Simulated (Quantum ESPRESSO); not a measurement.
# TbPb3: parallel and opposed starts, part 2 of 2

Wanted: the moments of TbPb3 and the energy of each order that was tried.

Quantum ESPRESSO 7.5; PBE with U = 7.5 eV on Tb f (atomic projectors); plane waves with SSSP 1.3 efficiency PBE potentials, no spin-orbit coupling.

So far, absolute magnetization (μB): step 2 (start 1: ferro +) 5.98.

### 6. Run 5, typed as no spin polarisation

pw.in reads:

```
&CONTROL
  calculation = 'scf'
  prefix = 'pwscf'
  outdir = './tmp'
  pseudo_dir = './pseudo'
  disk_io = 'nowf'
/
&SYSTEM
  ibrav = 0
  celldm(1) = 8
  nat = 4
  ntyp = 2
  ecutwfc = 50
  ecutrho = 500
  nbnd = 37
  occupations = 'smearing'
  smearing = 'fd'
  degauss = 0.00073499
/
&ELECTRONS
  conv_thr = 8d-09
  electron_maxstep = 150
  mixing_beta = 0.3
/
ATOMIC_SPECIES
Tb    158.9254 Tb.paw.z_19.atompaw.wentzcovitch.v1.2.upf
Pb    207.2000 Pb.pbe-dn-kjpaw_psl.0.2.2.UPF
CELL_PARAMETERS alat
   1.1361978324312    0.0000000000000    0.0000000000000
   0.0000000000000    1.1361978324312    0.0000000000000
   0.0000000000000    0.0000000000000    1.1361978324312
ATOMIC_POSITIONS crystal
Tb      0.0000000000    0.0000000000    0.0000000000
Pb      0.0000000000    0.5000000000    0.5000000000
Pb      0.5000000000    0.0000000000    0.5000000000
Pb      0.5000000000    0.5000000000    0.0000000000
K_POINTS automatic
6 6 6 0 0 0
HUBBARD {atomic}
U Tb-4f 7.5000
```

Run with:

```sh
$ OMP_NUM_THREADS=1 mpirun -n 4 pw.x -nk 4 -in pw.in > pw.out
```

The log of the run:

```text
     [... lines left out ...]
Program PWSCF v.7.5 starts
     [... lines left out ...]
     number of atoms/cell      =            4
     [... lines left out ...]
     number of electrons       =        61.00
     number of Kohn-Sham states=           37
     kinetic-energy cutoff     =      50.0000  Ry
     charge density cutoff     =     500.0000  Ry
     scf convergence threshold =      8.0E-09
     [... lines left out ...]
     48 Sym. Ops., with inversion, found
     [... lines left out ...]
     number of k points=    20  Fermi-Dirac smearing, width (Ry)=  0.0007
     [... lines left out ...]
     iteration # 58     ecut=    50.00 Ry     beta= 0.30
     [... lines left out ...]
     Tr[ns(  1)] =   8.91423
     [... lines left out ...]
     the Fermi energy is    12.9233 ev
!    total energy              =   -3339.25679537 Ry
     [... lines left out ...]
     estimated scf accuracy    <          7.6E-09 Ry
     smearing contrib. (-TS)   =      -0.00175974 Ry
     [... lines left out ...]
     convergence has been achieved in  58 iterations
```

The job ended after 3.5 min (4 MPI ranks of Arm Neoverse V1, shared host; peak memory 1.7 GiB).

Numbers from this step:

```yaml
smearing_term_ts: 0.02394 eV
final_state: non-magnetic (no spin polarisation)
```

### 7. Ranking

An order is kept where moments of 0.15 μB or more survive with the typed signs; meshes match where a doubled cell samples the same k points as the first cell.

Orders:

| start | final state | typed order kept | energy over the lowest (meV a seeded atom) | largest site moment (μB) | net moment (μB a cell of the first run) | mesh matched | CPU time (s) |
| --- | --- | --- | --- | --- | --- | --- | --- |
| ferro + | ferromagnetic | yes | 0 | 5.857 | 5.819 | yes | 503.8 |
| no spin polarisation | non-magnetic | - | 14816 | 0 | 0 | yes | 842.9 |

### 8. The lowest state again, with its states saved

Changes to pw.in since step 6:

```diff
@@ -5,3 +5,3 @@
   pseudo_dir = './pseudo'
-  disk_io = 'nowf'
+  disk_io = 'low'
 /
@@ -14,3 +14,3 @@
   ecutrho = 500
-  nbnd = 37
+  nbnd = 44
   occupations = 'smearing'
@@ -18,2 +18,5 @@
   degauss = 0.00073499
+  nspin = 2
+  starting_magnetization(1) = 0.3158
+  starting_magnetization(2) = 0
 /
```

The log of the run:

```text
     [... lines left out ...]
Program PWSCF v.7.5 starts
     [... lines left out ...]
     number of atoms/cell      =            4
     [... lines left out ...]
     number of electrons       =        61.00
     number of Kohn-Sham states=           44
     kinetic-energy cutoff     =      50.0000  Ry
     charge density cutoff     =     500.0000  Ry
     scf convergence threshold =      8.0E-09
     [... lines left out ...]
     48 Sym. Ops., with inversion, found
     [... lines left out ...]
     number of k points=    20  Fermi-Dirac smearing, width (Ry)=  0.0007
     [... lines left out ...]
     iteration # 17     ecut=    50.00 Ry     beta= 0.30
     [... lines left out ...]
     Magnetic moment per site  (integrated on atomic sphere of radius R)
     atom   1 (R=0.331)  charge= 17.2301  magn=  5.8574
     atom   2 (R=0.331)  charge= 12.7588  magn= -0.0174
     atom   3 (R=0.331)  charge= 12.7588  magn= -0.0174
     atom   4 (R=0.331)  charge= 12.7588  magn= -0.0174
     [... lines left out ...]
     Tr[ns(  1)] (up, down, total) =   7.01465  1.27671  8.29136
     [... lines left out ...]
     the Fermi energy is    13.3466 ev
!    total energy              =   -3340.34572779 Ry
     [... lines left out ...]
     estimated scf accuracy    <          2.3E-09 Ry
     smearing contrib. (-TS)   =      -0.00027572 Ry
     [... lines left out ...]
     total magnetization       =     5.82 Bohr mag/cell
     absolute magnetization    =     5.98 Bohr mag/cell
     convergence has been achieved in  17 iterations
```

Wall time 2.2 min (4 MPI ranks); peak memory 1.9 GiB; 9 min of CPU time.

Read from the output:

```yaml
smearing_term_ts: 0.003751 eV
magnetization: 5.819 μB
absolute_magnetization: 5.978 μB
final_state: ferromagnetic
largest_moment: 5.857 μB
```

### 9. Projections on atomic orbitals

projwfc.x projects the saved states on orthogonalised atomic orbitals of the pseudopotential files.

The log of the run:

```text
[banner, memory and clock lines left out]
Program PROJWFC v.7.5 starts

     [... lines left out ...]
     file Tb.paw.z_19.atompaw.wentzcovitch.v1.2.upf: wavefunction(s)  6S 0P 5D 0D 4F 0F renormalized
     file Pb.pbe-dn-kjpaw_psl.0.2.2.UPF: wavefunction(s)  6S renormalized

     IMPORTANT: XC functional enforced from input :
     Exchange-correlation= PBE
                           (   1   4   3   4   0   0   0)
     Any further DFT definition will be discarded
     Please, verify this is what you really want

     G-vector sticks info

     Gaussian broadening (read from input): ngauss,degauss=   0    0.010000

     Calling projwave ....

  Problem Sizes
  natomwfc =           59
  nbnd     =           44
  nkstot   =           40
  npwx     =         4508
  nkb      =           86

     Atomic states used for projection
     (read from pseudopotential files):

     state #   1: atom   1 (Tb ), wfc  1 (l=0 m= 1)
     state #   2: atom   1 (Tb ), wfc  2 (l=0 m= 1)
     state #   3: atom   1 (Tb ), wfc  3 (l=1 m= 1)
     state #   4: atom   1 (Tb ), wfc  3 (l=1 m= 2)
     state #   5: atom   1 (Tb ), wfc  3 (l=1 m= 3)
     state #   6: atom   1 (Tb ), wfc  4 (l=1 m= 1)
     state #   7: atom   1 (Tb ), wfc  4 (l=1 m= 2)
     state #   8: atom   1 (Tb ), wfc  4 (l=1 m= 3)
     state #   9: atom   1 (Tb ), wfc  5 (l=2 m= 1)
     state #  10: atom   1 (Tb ), wfc  5 (l=2 m= 2)
     state #  11: atom   1 (Tb ), wfc  5 (l=2 m= 3)
     state #  12: atom   1 (Tb ), wfc  5 (l=2 m= 4)
     state #  13: atom   1 (Tb ), wfc  5 (l=2 m= 5)
     state #  14: atom   1 (Tb ), wfc  6 (l=2 m= 1)
[...]
state #  21: atom   1 (Tb ), wfc  7 (l=3 m= 3)
     state #  22: atom   1 (Tb ), wfc  7 (l=3 m= 4)
     state #  23: atom   1 (Tb ), wfc  7 (l=3 m= 5)
     state #  24: atom   1 (Tb ), wfc  7 (l=3 m= 6)
     state #  25: atom   1 (Tb ), wfc  7 (l=3 m= 7)
     state #  26: atom   1 (Tb ), wfc  8 (l=3 m= 1)
     state #  27: atom   1 (Tb ), wfc  8 (l=3 m= 2)
     state #  28: atom   1 (Tb ), wfc  8 (l=3 m= 3)
     state #  29: atom   1 (Tb ), wfc  8 (l=3 m= 4)
     state #  30: atom   1 (Tb ), wfc  8 (l=3 m= 5)
     state #  31: atom   1 (Tb ), wfc  8 (l=3 m= 6)
     state #  32: atom   1 (Tb ), wfc  8 (l=3 m= 7)
     state #  33: atom   2 (Pb ), wfc  1 (l=0 m= 1)
     state #  34: atom   2 (Pb ), wfc  2 (l=1 m= 1)
     state #  35: atom   2 (Pb ), wfc  2 (l=1 m= 2)
     state #  36: atom   2 (Pb ), wfc  2 (l=1 m= 3)
     state #  37: atom   2 (Pb ), wfc  3 (l=2 m= 1)
     state #  38: atom   2 (Pb ), wfc  3 (l=2 m= 2)
     state #  39: atom   2 (Pb ), wfc  3 (l=2 m= 3)
     state #  40: atom   2 (Pb ), wfc  3 (l=2 m= 4)
     state #  41: atom   2 (Pb ), wfc  3 (l=2 m= 5)
     state #  42: atom   3 (Pb ), wfc  1 (l=0 m= 1)
     state #  43: atom   3 (Pb ), wfc  2 (l=1 m= 1)
     state #  44: atom   3 (Pb ), wfc  2 (l=1 m= 2)
     state #  45: atom   3 (Pb ), wfc  2 (l=1 m= 3)
     state #  46: atom   3 (Pb ), wfc  3 (l=2 m= 1)
     state #  47: atom   3 (Pb ), wfc  3 (l=2 m= 2)
     state #  48: atom   3 (Pb ), wfc  3 (l=2 m= 3)
     state #  49: atom   3 (Pb ), wfc  3 (l=2 m= 4)
     state #  50: atom   3 (Pb ), wfc  3 (l=2 m= 5)
     state #  51: atom   4 (Pb ), wfc  1 (l=0 m= 1)
     state #  52: atom   4 (Pb ), wfc  2 (l=1 m= 1)
     state #  53: atom   4 (Pb ), wfc  2 (l=1 m= 2)
     state #  54: atom   4 (Pb ), wfc  2 (l=1 m= 3)
     state #  55: atom   4 (Pb ), wfc  3 (l=2 m= 1)
     state #  56: atom   4 (Pb ), wfc  3 (l=2 m= 2)
     state #  57: atom   4 (Pb ), wfc  3 (l=2 m= 3)
     state #  58: atom   4 (Pb ), wfc  3 (l=2 m= 4)
     state #  59: atom   4 (Pb ), wfc  3 (l=2 m= 5)

 [... projections of the bands left out ...]

Lowdin Charges:

     Atom #   1: total charge =  19.3713, s =  2.3665, p =  6.1877, d =  2.2041, f =  8.6129
                 spin up      =  12.6382, s =  1.1923,
                 spin up      =  12.6382, p =  3.0972, pz=  1.0324, px=  1.0324, py=  1.0324,
                 spin up      =  12.6382, d =  1.1923, dz2=  0.2177, dxz=  0.2523, dyz=  0.2523, dx2-y2=  0.2177, dxy=  0.2523,
                 spin up      =  12.6382, f =  7.1564, fz3=  1.0149, fxz2=  1.0238, fyz2=  1.0238, fzx2-zy2=  1.0291, fxyz=  1.0244, fx3-3xy2=  1.0202, f3yx2-y3=  1.0202,
                 spin down    =   6.7331, s =  1.1742,
                 spin down    =   6.7331, p =  3.0906, pz=  1.0302, px=  1.0302, py=  1.0302,
                 spin down    =   6.7331, d =  1.0118, dz2=  0.1842, dxz=  0.2145, dyz=  0.2145, dx2-y2=  0.1842, dxy=  0.2145,
                 spin down    =   6.7331, f =  1.4565, fz3=  0.0234, fxz2=  0.2923, fyz2=  0.2923, fzx2-zy2=  0.4536, fxyz=  0.0256, fx3-3xy2=  0.1847, f3yx2-y3=  0.1847,
                 polarization =   5.9050, s =  0.0181, p =  0.0066, d =  0.1805, f =  5.6999
     Atom #   2: total charge =  13.8500, s =  1.6550, p =  2.4203, d =  9.7746, f =  0.0000
                 spin up      =   6.9111, s =  0.8294,
                 spin up      =   6.9111, p =  1.1941, pz=  0.4263, px=  0.3415, py=  0.4263,
                 spin up      =   6.9111, d =  4.8877, dz2=  0.9827, dxz=  0.9876, dyz=  0.9482, dx2-y2=  0.9815, dxy=  0.9876,
                 spin up      =   6.9111, f =  0.0000, fz3=  0.0000, fxz2=  0.0000, fyz2=  0.0000, fzx2-zy2=  0.0000, fxyz=  0.0000, fx3-3xy2=  0.0000, f3yx2-y3=  0.0000,
                 spin down    =   6.9389, s =  0.8257,
                 spin down    =   6.9389, p =  1.2263, pz=  0.4436, px=  0.3390, py=  0.4436,
                 spin down    =   6.9389, d =  4.8869, dz2=  0.9825, dxz=  0.9876, dyz=  0.9479, dx2-y2=  0.9814, dxy=  0.9876,
                 spin down    =   6.9389, f =  0.0000, fz3=  0.0000, fxz2=  0.0000, fyz2=  0.0000, fzx2-zy2=  0.0000, fxyz=  0.0000, fx3-3xy2=  0.0000, f3yx2-y3=  0.0000,
                 polarization =  -0.0278, s =  0.0037, p = -0.0322, d =  0.0007, f =  0.0000
     Atom #   3: total charge =  13.8500, s =  1.6550, p =  2.4203, d =  9.7746, f =  0.0000
                 spin up      =   6.9111, s =  0.8294,
                 spin up      =   6.9111, p =  1.1941, pz=  0.4263, px=  0.4263, py=  0.3415,
                 spin up      =   6.9111, d =  4.8877, dz2=  0.9827, dxz=  0.9482, dyz=  0.9876, dx2-y2=  0.9815, dxy=  0.9876,
                 spin up      =   6.9111, f =  0.0000, fz3=  0.0000, fxz2=  0.0000, fyz2=  0.0000, fzx2-zy2=  0.0000, fxyz=  0.0000, fx3-3xy2=  0.0000, f3yx2-y3=  0.0000,
                 spin down    =   6.9389, s =  0.8257,
                 spin down    =   6.9389, p =  1.2263, pz=  0.4436, px=  0.4436, py=  0.3390,
                 spin down    =   6.9389, d =  4.8869, dz2=  0.9825, dxz=  0.9479, dyz=  0.9876, dx2-y2=  0.9814, dxy=  0.9876,
                 spin down    =   6.9389, f =  0.0000, fz3=  0.0000, fxz2=  0.0000, fyz2=  0.0000, fzx2-zy2=  0.0000, fxyz=  0.0000, fx3-3xy2=  0.0000, f3yx2-y3=  0.0000,
                 polarization =  -0.0278, s =  0.0037, p = -0.0322, d =  0.0007, f =  0.0000
     Atom #   4: total charge =  13.8500, s =  1.6550, p =  2.4203, d =  9.7746, f =  0.0000
                 spin up      =   6.9111, s =  0.8294,
                 spin up      =   6.9111, p =  1.1941, pz=  0.3415, px=  0.4263, py=  0.4263,
                 spin up      =   6.9111, d =  4.8877, dz2=  0.9809, dxz=  0.9876, dyz=  0.9876, dx2-y2=  0.9833, dxy=  0.9482,
                 spin up      =   6.9111, f =  0.0000, fz3=  0.0000, fxz2=  0.0000, fyz2=  0.0000, fzx2-zy2=  0.0000, fxyz=  0.0000, fx3-3xy2=  0.0000, f3yx2-y3=  0.0000,
                 spin down    =   6.9389, s =  0.8257,
                 spin down    =   6.9389, p =  1.2263, pz=  0.3390, px=  0.4436, py=  0.4436,
                 spin down    =   6.9389, d =  4.8869, dz2=  0.9808, dxz=  0.9876, dyz=  0.9876, dx2-y2=  0.9831, dxy=  0.9479,
                 spin down    =   6.9389, f =  0.0000, fz3=  0.0000, fxz2=  0.0000, fyz2=  0.0000, fzx2-zy2=  0.0000, fxyz=  0.0000, fx3-3xy2=  0.0000, f3yx2-y3=  0.0000,
                 polarization =  -0.0278, s =  0.0037, p = -0.0322, d =  0.0007, f =  0.0000
     Spilling Parameter:   0.0013
```

The job ended after 4.7 s (4 MPI ranks; peak memory 0.42 GiB).

| atom | moment in the sphere (μB) | Löwdin moment (μB) | Löwdin charge (e) |
| --- | --- | --- | --- |
| Tb1 | 5.857 | 5.905 | 19.371 |
| Pb2 | -0.017 | -0.028 | 13.850 |
| Pb3 | -0.017 | -0.028 | 13.850 |
| Pb4 | -0.017 | -0.028 | 13.850 |

### 10. Occupations of the corrected shells in the lowest state

Occupations of the Hubbard shells:

| block | type | shell | spin | electrons | occupation numbers |
| --- | --- | --- | --- | --- | --- |
| 1 | Tb | 4f | up | 7.015 | 1.002 1.002 1.002 1.002 1.002 1.002 1.002 |
| 1 | Tb | 4f | down | 1.277 | 0.001 0.001 0.001 0.001 0.424 0.424 0.424 |

### 11. Outcome

```json
{
 "state of the parallel start": "ferromagnetic (from ferro +)",
 "largest site moment": "5.86 μB",
 "state without moments (under the same U)": "14816 meV a seeded atom higher"
}
```

What this shows: Under a U the spinless run pays the Hubbard penalty of a partly filled shell, so its energy overstates what forming the moments gains. The largest moment reads 5.86 μB in the sphere and 5.91 μB by Löwdin projection; a site moment hangs on how space is shared out. No opposed start converged, so the orders are not ranked. Open 4f shells have many stationary orbital fillings, so the state need not be the lowest, and spin-only moments miss the orbital part. Degenerate orbitals of a corrected shell are partly filled. Whether a state of lower symmetry lies under this one was not tested; under a U it often does.

[Logs and program files are shortened in this print: banners, set-up blocks, solver, clock and traceback lines can be left out without a mark of their own.]

[Logs are printed without paths, hosts, clocks, repeated set-up lines and the standing remarks that a program may print on its own settings, such as how far it seeks lower states.]

[Hosts, paths, dates, database ids (printed as entryN), source tags and the programs' standing remarks are cut or masked in the printed files.]

[Where a cell is said to come from a database of computed structures, the database is the Materials Project.]
